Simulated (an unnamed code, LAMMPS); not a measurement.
# Relaxing water on graphene, from a frame at 360 K (186 atoms)

Wanted: the relaxed structure of water on graphene, from a frame at 360 K (186 atoms) and its electronic structure.

Program: the unnamed code. Level of theory: Kohn-Sham DFT, PBE+D4, PAW (set soft_2), plane waves. Results are calculated unless marked as measured.

## 1. The starting structure

The cell holds 186 atoms: 96 C, 30 O and 60 H. Cell: a = 9.840 Å, b = 8.522 Å, c = 20.835 Å, α = 90.0°, β = 90.0°, γ = 90.0°. It derives from C (3 layer(s) of graphene, 4 x 2 rectangular cells, a = 2.46 A). 30 H2O placed at random, at 0.997 g/cm³, on a fixed slab of 3 layer(s) of graphene, 4 x 2 rectangular cells, a = 2.46 Å, filling the gap to the slab's periodic image; overlaps pushed apart, then 10 ps at 400 K with SPC/E water (Berendsen, Grigera and Straatsma, J. Phys. Chem. 91, 6269 (1987)); UFF radii (Rappe et al., J. Am. Chem. Soc. 114, 10024 (1992)) and scaled formal charges on the fixed solid. Snapshot after 20 ps at 360 K and fixed volume. Regions: solid, 96 atoms (96 C); liquid, 90 atoms (30 O and 60 H).

What the set-up can't give: The network of contacts between molecules at the start is that of the classical potential that made the cell.

## 2. Single point at the start

The forces at the start show how far the geometry lies from a minimum of this functional.

Contents of input.yaml:

```yaml
crystal:
  lattice:
    - [9.84, 0.0, 0.0]
    - [0.0, 8.52169, 0.0]
    - [0.0, 0.0, 20.83467]
  atoms:
    - { symbol: C, position: [0.0, 0.0, 0.0] }
    - { symbol: C, position: [0.125, 0.08333, 0.0] }
    - { symbol: C, position: [0.125, 0.25, 0.0] }
    - { symbol: C, position: [0.0, 0.33334, 0.0] }
    [... 176 atom lines left out ...]
    - { symbol: O, position: [0.36258, 0.60122, 0.50117] }
    - { symbol: H, position: [0.28523, 0.58958, 0.53193] }
    - { symbol: H, position: [0.36055, 0.70864, 0.48187] }
    - { symbol: O, position: [0.644, 0.56286, 0.48998] }
    - { symbol: H, position: [0.64862, 0.63455, 0.52792] }
    - { symbol: H, position: [0.54729, 0.53272, 0.4819] }
kpoints:
  mp_grid: { grid: [2, 2, 1] }
hamiltonian:
  xc: pbe
  dispersion: d4
scf:
  occupations: { method: gaussian, width: 0.025 }
output:
  forces: true
```

Launch:

```bash
$ dft run input.yaml --threads 4 --pin off --max-ram 8192MiB --backend cpu --events-out ev --progress --plain --runs-dir out
```

It took 81 s on 4 threads of Arm Neoverse V2, shared host; peak memory 5.3 GiB; 5 min of CPU time.

The program notes that it cut back its work space to fit the memory limit.

The run gave:

| Property | Result |
| --- | --- |
| free energy | -42093.0711 eV |
| free energy per atom | -226.3068 eV/atom |
| SCF cycles | 9 |
| r.m.s. force component | 0.3888 eV/Å |
| longest force | 1.64 eV/Å |
| Fermi energy | 3.398 eV |

The r.m.s. force component of 0.39 eV/Å sets the starting point.

Length of the force by element:

```
element  coordination  atoms  mean length of the force (eV/Å)  spread   least   most
      C           all     96                           0.0562  0.0232  0.0115  0.149
      H           all     60                             1.04   0.312   0.247   1.64
      O           all     30                            0.618   0.276   0.179   1.27
```

## 3. Relaxation

With the cell held, the atoms are moved downhill towards a nearby minimum.

input.yaml, as its differences from that of step 2:

```diff
@@ -16 +16,4 @@
   forces: true
+relax:
+  f_tol: 0.05
+  max_steps: 60
```

Run time: 40 min. Hardware: 4 threads; peak memory 5.5 GiB.

Relaxation path (22 of 34):

```
step  energy less that of the first step (eV)  largest force component (eV/Å)
   1                                   0.0000                          1.5081
   3                                  -3.0293                          2.0240
   4                                  -3.4973                          1.5902
   6                                  -4.1912                          0.6403
   7                                  -4.4309                          0.5598
   9                                  -4.7766                          0.6425
  10                                  -4.8864                          0.5536
  12                                  -5.1355                          0.4697
  14                                  -5.3052                          0.2956
  15                                  -5.3488                          0.4502
  17                                  -5.4533                          0.1462
  18                                  -5.5062                          0.2881
  20                                  -5.5775                          0.9422
  21                                  -5.6369                          0.0811
  23                                  -5.6788                          0.7690
  25                                  -5.7472                          0.2310
  26                                  -5.7512                          0.2694
  28                                  -5.7657                          0.0245
  29                                  -5.7657                          0.0247
  31                                  -5.7725                          0.0783
  32                                  -5.7740                          0.0820
  34                                  -5.7757                          0.0374
```

The atoms that moved most (Å):

```
atom      dx      dy      dz  length
 H99   2.110  -0.820   0.011   2.264
H126   0.090   0.074  -1.671   1.675
H111  -1.075   1.065   0.574   1.618
H174  -0.510  -1.399   0.478   1.564
H113  -0.787  -0.156   1.285   1.515
H125   0.605  -1.054  -0.888   1.506
 O97   1.322  -0.269   0.664   1.503
H170  -0.965  -0.842  -0.655   1.438
```

The relaxation changed the energy by -31.1 meV/atom, and atoms moved by 0.59 Å r.m.s., 2.3 Å at most.

## 4. Distances and neighbours after relaxation

Bonds before and after, by the cutoffs listed below:

```
pair  bonds before  bonds after  mean before (Å)  mean after (Å)  spread before (Å)  spread after (Å)
 C-C           144          144            1.420           1.420              0.000             0.001
 H-O            60           60            1.000           0.992              0.000             0.011
```

Density 1.61 g/cm³, 9.393 Å³ an atom.

g(r), total and by pair (bins of 0.2 Å):

```
r (Å)  total    C-C   C-H   C-O   H-H    H-O   O-O
 0.90   2.03   0.00  0.00  0.00  0.00  19.50  0.00
 1.10   0.46   0.00  0.00  0.00  0.00   4.41  0.00
 1.30   0.00   0.00  0.00  0.00  0.00   0.00  0.00
 1.50   3.29  10.70  0.00  0.00  3.65   0.62  0.00
 1.70   0.54   0.00  0.00  0.00  1.01   4.13  0.00
 1.90   0.23   0.00  0.00  0.00  0.20   2.00  0.00
 2.10   0.31   0.00  0.00  0.00  2.83   0.18  0.00
 2.30   0.39   0.00  0.02  0.00  3.70   0.00  0.00
 2.50   2.14   7.10  0.04  0.00  2.12   0.00  0.70
 2.70   0.33   0.00  0.05  0.00  0.75   0.15  8.35
 2.90   1.07   2.72  0.03  0.00  1.01   1.64  2.27
 3.10   0.53   0.00  0.07  0.08  1.08   3.62  0.31
 3.30   0.70   0.43  0.14  0.17  1.63   3.04  0.84
 3.50   0.86   0.94  0.24  0.26  2.04   2.26  1.23
 3.70   1.98   5.40  0.24  0.34  1.88   1.64  1.72
 3.90   0.64   0.00  0.32  0.18  2.39   1.91  2.02
 4.10   0.93   1.27  0.36  0.47  1.85   1.44  1.94
 4.30   1.71   4.14  0.41  0.36  1.86   1.67  1.75
 4.50   0.87   0.91  0.44  0.37  1.84   1.73  1.99
 4.70   0.61   0.00  0.34  0.43  1.68   1.73  2.67
 4.90   1.38   3.16  0.38  0.40  1.62   1.33  1.60
 5.10   1.54   3.72  0.43  0.45  1.32   1.44  1.85
 5.30   0.71   0.47  0.36  0.48  1.48   1.89  1.10
 5.50   0.72   0.52  0.54  0.41  1.26   1.73  0.77
 5.70   0.74   0.68  0.43  0.39  1.66   1.52  1.09
 5.90   0.73   0.61  0.49  0.39  1.71   1.18  1.28
 6.10   1.41   3.16  0.47  0.45  1.42   1.39  1.45
 6.30   0.73   0.51  0.48  0.55  1.55   1.28  1.75
```

Bonds by pair of elements; cutoffs follow the first minimum of g(r), held within bounds set by covalent radii, and pairs that aren't listed don't count as bonded:

```
pair A-B  cutoff (Å)  bonds  mean length (Å)  spread (Å)  shortest (Å)  B about A  A about B
     C-C        1.82    144             1.42       0.001          1.42          3          3
     H-O        1.21     60            0.992       0.011          0.97          1          2
```

How many atoms have how many bonded neighbours:

```
element  mean   1   2   3
      C     3   0   0  96
      H     1  60   0   0
      O     2   0  30   0
```

Bond angles, per cent of each kind in bins of 5°:

```
angle (°)  C-C-C  H-O-H
  100–105    0.0   40.0
  105–110    0.0   50.0
  110–115    0.0   10.0
  115–120   43.8    0.0
  120–125   56.2    0.0
```

Bond angles (no mean is given where the spread exceeds 20°):

```
angle  count  mean (°)  spread (°)
C-C-C    288       120         0.1
H-O-H     30       105         2.8
```

Hydrogen bonds between water molecules (O–O under 3.5 Å, H–O···O angle under 30°):

```
hydrogen bonds to other water  molecules
                            0          0
                            1          0
                            2          0
                            3         10
                            4         18
                            5          2
```

Rings of the network by King's shortest-path rule, up to 12 atoms, one path for each pair of neighbours; H, halogens, alkali and alkaline-earth atoms are left out, and the last column divides by all other atoms, bonded or not:

```
ring size (atoms)  rings  per network atom
                6     48             0.381
```

With the cutoffs above, all C atoms have 3, all H atoms have 1 and all O atoms have 2 bonded neighbours. The C-C-C angle averages 120° with a spread of 0.1°. The 30 water molecules hold 3.73 hydrogen bonds each to other water on average, with a mean O–O distance of 2.75 Å. All rings counted have 6 atoms.

## 5. Single point at the relaxed geometry

One more single point at the end of the walk gives the fuller output and checks the residual forces.

Contents of input.yaml:

```yaml
crystal:
  lattice:
    - [9.84, 0.0, 0.0]
    - [0.0, 8.52169, 0.0]
    - [0.0, 0.0, 20.83467]
  atoms:
    - { symbol: C, position: [0.01126, 0.99648, 0.99379] }
    - { symbol: C, position: [0.13635, 0.08003, 0.99337] }
    - { symbol: C, position: [0.13625, 0.2467, 0.9941] }
    - { symbol: C, position: [0.01132, 0.32995, 0.99535] }
    [... 176 atom lines left out ...]
    - { symbol: O, position: [0.31069, 0.59248, 0.516] }
    - { symbol: H, position: [0.24288, 0.59883, 0.5513] }
    - { symbol: H, position: [0.32827, 0.70521, 0.50722] }
    - { symbol: O, position: [0.66858, 0.65279, 0.51888] }
    - { symbol: H, position: [0.62468, 0.72128, 0.55203] }
    - { symbol: H, position: [0.60676, 0.65126, 0.48263] }
kpoints:
  mp_grid: { grid: [2, 2, 1] }
hamiltonian:
  xc: pbe
  dispersion: d4
scf:
  occupations: { method: gaussian, width: 0.025 }
output:
  forces: true
  stress: true
  populations: true
  dos:
    method: { smearing: { sigma: 0.1 } }
    de: 0.1
    projected: { site_lists: { C: [C], H: [H], O: [O] } }
  eigenvalues: true
  write_density: true
  write_potential: true
  volumetric_format: npy
  elf: true
```

The job ended after 3.7 min (4 threads; peak memory 5.5 GiB).

The run gave:

- free energy: -42098.8468 eV
- free energy per atom: -226.3379 eV/atom
- SCF cycles: 9
- pressure: 0.05814 GPa
- r.m.s. force component: 0.00465 eV/Å
- longest force: 0.05165 eV/Å
- Fermi energy: 3.495 eV
- spilling of the projection: 0.009721

Löwdin charges by element (they lack the spilled electrons, 0.033 e an atom on average):

```
element  coordination  atoms  mean charge (e)  spread   least    most
      C           all     96           0.0363  0.0074  0.0063  0.0541
      H           all     60            0.387  0.0087   0.372   0.421
      O           all     30           -0.688  0.0126  -0.711  -0.665
```

By region:

```
region  atoms  mean length of the force (eV/Å)
 solid     96                            0.003
liquid     90                            0.008
```

States in the cell by windows of 1 eV, zero at the Fermi level; the larger projections on atomic orbitals stand beside the total:

```
from (eV)  to (eV)  total   C p   O p  H s   C s
      -18      -17   13.2   4.5   0.0  0.0   8.5
      -17      -16   15.8   6.4   0.0  0.0   9.2
      -16      -15   19.1   8.6   0.0  0.0  10.2
      -15      -14   15.7   6.6   0.0  0.0   9.0
      -14      -13   14.2   8.7   0.0  0.0   5.3
      -13      -12   17.0  11.3   0.0  0.0   5.6
      -12      -11    7.6   5.2   0.0  0.0   2.3
      -11      -10   22.2  16.0   0.0  0.0   6.0
      -10       -9   51.2  14.3  23.5  9.8   2.9
       -9       -8   41.8  13.7  18.3  7.4   1.9
       -8       -7   43.5  35.3   2.9  0.5   3.9
       -7       -6   63.4  43.8  13.9  1.9   1.2
       -6       -5   55.7  30.9  19.7  1.5   0.8
       -5       -4   41.4  25.7  13.5  0.5   0.4
       -4       -3   76.6  25.0  50.7  0.2   0.0
       -3       -2   29.5  21.7   7.6  0.0   0.0
       -2       -1    7.9   7.8   0.0  0.0   0.0
       -1        0    3.2   3.2   0.0  0.0   0.0
        0        1    4.9   4.9   0.0  0.0   0.0
        1        2   15.6  15.0   0.0  0.0   0.0
        2        3   18.0  15.2   0.1  1.3   0.0
        3        4   17.4  11.5   0.3  2.8   0.0
        4        5   19.7   8.5   0.7  4.5   0.0
```

Between -22 and -18 eV lie 85 more states.

The levels nearest the highest filled one (over half full), pooled over k-points and spins:

```
level less the highest filled one (eV)  occupation
                                -0.594           2
                                -0.583           2
                                -0.322           2
                                -0.308           2
                               -0.0054           2
                                     0           2
                                 0.777           0
                                 0.784           0
                                 0.932           0
                                 0.942           0
                                  1.14           0
                                  1.15           0
```

Planar average of the electrostatic potential energy along the normal, with the Fermi level as zero, after a running mean with a triangular window 4 Å wide at its base:

```
height (Å)  potential energy (eV)
       0.0                  -8.53
       0.6                  -6.08
       1.2                  -3.73
       1.7                  -3.48
       2.3                  -5.33
       2.9                  -8.18
       3.6                  -7.67
       4.2                  -4.76
       4.8                  -3.39
       5.4                  -4.12
       5.9                  -6.82
       6.5                  -8.79
       7.1                  -6.96
       7.7                  -3.40
       8.2                  -0.08
       8.8                   1.69
       9.4                   1.23
      10.0                   0.21
      10.7                  -0.55
      11.3                  -0.52
      11.9                  -0.19
      12.4                   0.13
      13.0                   0.24
      13.6                   0.21
      14.2                   0.28
      14.8                   0.45
      15.3                   0.52
      15.9                   0.30
      16.5                  -0.01
      17.1                  -0.09
      17.8                   0.73
      18.4                   1.28
      19.0                  -0.14
      19.5                  -3.19
      20.1                  -6.69
      20.7                  -8.66
```

Mean Löwdin charges: C +0.04, H +0.39, O -0.69 e (they miss 0.97 % of the electrons, so they add up to more than the cell's charge).

## 6. What came out

| Quantity | Value |
| --- | --- |
| energy change in the relaxation | -31.05 meV/atom |
| r.m.s. displacement | 0.587 Å |
| largest displacement | 2.264 Å |
| free energy per atom | -226.3379 eV/atom |
| pressure | 0.05814 GPa |
| r.m.s. force component | 0.00465 eV/Å |
| wall time of the 3 DFT runs | 45 min |

In words: Relaxation lowers the energy by 31.1 meV/atom and moves atoms by 0.59 Å r.m.s.; the r.m.s. force component goes from 0.39 to 0.0046 eV/Å. By the final cutoffs no bond was broken or made. From the first step to the last the energy fell by 5.776 eV, and the largest move was 2.26 Å (H99). The H-O bonds change most in mean length: from 1.000 Å (spread 0.000) to 0.992 Å (spread 0.011). With the cutoffs above, all C atoms have 3, all H atoms have 1 and all O atoms have 2 bonded neighbours. The 30 water molecules hold 3.73 hydrogen bonds each to other water on average, with a mean O–O distance of 2.75 Å. No gap is quoted: the bands of a honeycomb sheet meet or nearly meet at one point of the zone, so the spacing of levels depends on whether the mesh holds it and on how the neighbours disturb the sheet.

**Limits.** The network of contacts between molecules at the start is that of the classical potential that made the cell; in DFT atoms moved by 0.59 Å r.m.s.

[Logs are printed without paths, hosts, clocks, repeated set-up lines and the standing remarks that a program may print on its own settings, such as how far it seeks lower states.]

[Hosts, paths, dates, database ids (printed as entryN), source tags and the programs' standing remarks are cut or masked in the printed files.]
